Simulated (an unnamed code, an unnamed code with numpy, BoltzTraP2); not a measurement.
# InP: hole mobility, acoustic against temperature, fitted and tested on a withheld row

The database entry behind the starting cell differs from later determinations by our own check (0.1 to 0.3 % short, probably kX units), so it need not match the best structure at ambient conditions.

System: InP, 1 In and 1 P in the cell, space group F-43m. Cell as run: a = 4.144, b = 4.144, c = 4.144 Å, angles 60.0, 60.0, 60.0°, 2 atoms. From the study “InP: polar coupling, polarons and model mobilities”.

Method: DFT LDA, scalar-relativistic, plane waves, PAW (unnamed code). Settings shared by all rows: cutoff 420 eV. The relaxation-time mobilities include in-scattering, computed again from the inputs after a first pass without it. The continuum model cannot tell whether a carrier traps itself on a few atoms, as holes do in many halides and oxides. Two models stand side by side: the polaron model dresses the carrier and counts polar modes alone, while the relaxation-time model keeps the bare mass and adds acoustic and impurity scattering, so their mobilities need not agree. Hellwarth's formula also reads low where kT is well under the phonon energy, by about 3kT/2ħω. These are closed-form models on parabolic, isotropic bands, good for trends.

Models at n = N_ionised = 1e16 cm^-3; no intervalley or optical deformation scattering.

Computed values, one withheld:

| temperature (K) | hole mobility, acoustic (cm²/Vs) |
| --- | --- |
| 100 | 22100 |
| 150 | 12100 |
| 200 | 7830 |
| 300 | 4260 |
| 400 | ? |
| 500 | 1980 |
| 700 | 1200 |

**Question.** What hole mobility, acoustic should the row at temperature = 400 K hold? Fit a suitable law to the other rows.

**Law.** Phonon-limited mobilities often follow a power of the temperature over a limited range, a straight line of ln μ against ln T. Only rows from 200 K up are used. In symbols, ln μ = c0 + c1 ln T, with hole mobility, acoustic in cm²/Vs.

**Fit.** Least squares on 4 rows: the means are 5.94195 for ln T and 8.00092 for ln μ; the sums about the means are Sxx = 0.916402 and Sxy = -1.3724. So c1 = Sxy/Sxx = -1.4976 and c0 = 8.00092 − c1 × 5.94195 = 16.9.

| temperature (K) | ln T | ln μ | computed | fit | computed − fit |
| --- | --- | --- | --- | --- | --- |
| 200 | 5.2983 | 8.9657 | 7830 | 7826.5 | 3.5 |
| 300 | 5.7038 | 8.3570 | 4260 | 4264.1 | -4.1 |
| 500 | 6.2146 | 7.5909 | 1980 | 1984.3 | -4.3 |
| 700 | 6.5511 | 7.0901 | 1200 | 1198.8 | 1.2 |

The exponent is c1 = -1.5, so μ goes as T^-1.5 over this range. This recovers the T^(−3/2) law that the deformation-potential formula has built in.

**Prediction.** At temperature = 400 K, ln T = 5.9915, the fit gives ln μ = 7.9271, so the law predicts 2771.5 cm²/Vs. The computed value is 2770 cm²/Vs, 1.5 below the prediction (0.1 % of it). The row lies between fitted rows, so this is an interpolation.

Wall times in the study that this comes from, which may hold more runs than are used here (LDA, InP, 2 atoms), all on 2 threads of Intel Xeon 6975P-C (Granite Rapids), shared host:

| program | run | k-mesh | cutoff | dense mesh | runs | wall time |
| --- | --- | --- | --- | --- | --- | --- |
| unnamed code | SCF | 6×6×6 | 420 eV | – | 1 | 0.57 s |
| unnamed code | SCF | 10×10×10 | 420 eV | – | 2 | 1.7 s each |
| unnamed code | SCF, dense-mesh levels and bands, from a saved state | 10×10×10 | 420 eV | 20×20×20 | 1 | 5.3 s |
| unnamed code | SCF and states at listed k-points, from a saved state | 10×10×10 | 420 eV | – | 1 | 3.8 s |
| BoltzTraP2 | BoltzTraP2 interpolation and integration | – | – | 20×20×20 | 1 | 11 s |
| unnamed code | SCF and states at listed k-points | 8×8×8 | 420 eV | – | 4 | 1.5 to 2.9 s each |
| unnamed code | relaxation of atoms and states at listed k-points | 8×8×8 | 420 eV | – | 2 | 5.5 to 6.6 s each |
| unnamed code | DFPT phonons | 10×10×10 | 420 eV | – | 1 | 39 s |

[Hosts, paths, dates, database ids (printed as entryN), source tags and the programs' standing remarks are cut or masked in the printed files.]
